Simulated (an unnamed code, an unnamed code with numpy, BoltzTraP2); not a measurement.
## Li2HN: Seebeck coefficient, 300 K against p-type doping, fitted and tested on a withheld row

System: Li2HN, 2 Li, 1 H and 1 N in the cell, space group Imm2. Cell as run: a = 3.633, b = 3.633, c = 3.633 Å, angles 121.7, 82.0, 127.9°, 4 atoms. From the study “Li2HN: band edges, effective masses and transport”.

Method: DFT PBEsol, scalar-relativistic, plane waves, PAW (unnamed code). Settings shared by all rows: cutoff 420 eV. Semilocal functionals usually give gaps that are too small, and light masses that are too light along with them.

Boltzmann transport in rigid bands with a constant relaxation time, without phonon drag. Mean of the diagonal.

Computed values, one withheld:

```tsv
p-type doping (cm⁻³)	Seebeck coefficient, 300 K (μV/K)
1.000e17	867.5
1.000e18	669.1
3.000e18	574.5
1.000e19	471.1
3.000e19	?
1.000e20	277.0
3.000e20	191.1
1.000e21	113.4
```

**Question.** What Seebeck coefficient, 300 K should the row at p-type doping = 3.000e19 cm⁻³ hold? Fit a suitable law to the other rows.

**Law.** For a non-degenerate semiconductor the Seebeck coefficient moves by (k/e) ln 10 = 198 μV/K for each decade of carriers, a straight line in log10 n. Only rows with |S| over 200 μV/K (a picked bound, near the onset of degeneracy) and past any maximum of |S| are used. In symbols, S = c0 + c1 log10 n, with Seebeck coefficient, 300 K in μV/K.

**Fit.** Least squares on 5 rows: the means are 18.4954 for log10 n and 571.84 for the value; the sums about the means are Sxx = 5.00042 and Sxy = -984.811. So c1 = Sxy/Sxx = -196.946 and c0 = 571.84 − c1 × 18.4954 = 4214.43.

```tsv
p-type doping (cm⁻³)	log10 n	computed	fit	computed − fit
1.000e17	17	867.5	866.35	1.15
1.000e18	18	669.1	669.40	-0.30
3.000e18	18.477	574.5	575.46	-0.96
1.000e19	19	471.1	472.46	-1.36
1.000e20	20	277.0	275.51	1.49
```

The slope is -197 μV/K a decade, 99 % of the non-degenerate 198.

**Prediction.** At p-type doping = 3.000e19 cm⁻³, log10 n = 19.477, so the law predicts 378.51 μV/K. The computed value is 377.4 μV/K, 1.11 below the prediction (0.3 % of it). The row lies between fitted rows, so this is an interpolation. The miss is about equal to the rms residual of the fit, 1.13.

Measured cost of this study's runs, whether or not they are used above (unnamed code, PBEsol, Li2HN, 4 atoms, cutoff 420 eV), all on 2 threads of Arm Neoverse V2, shared host:

| run | k-mesh | dense mesh | runs | wall time |
| --- | --- | --- | --- | --- |
| SCF | 8×8×8 | – | 1 | 1.2 s |
| cell relaxation | 10×10×10 | – | 2 | 9.1 to 27 s each |
| SCF, dense-mesh levels and bands, from a saved state | 10×10×10 | 12×12×12 | 1 | 6.7 s |
| SCF and states at listed k-points, from a saved state | 10×10×10 | – | 3 | 3.3 to 6.1 s each |

[Launcher and loader lines and one remark on files are left out of these logs.]

[Logs are printed without paths, hosts, clocks, repeated set-up lines and the standing remarks that a program may print on its own settings, such as how far it seeks lower states.]

[Hosts, paths, dates, database ids (printed as entryN), source tags and the programs' standing remarks are cut or masked in the printed files.]
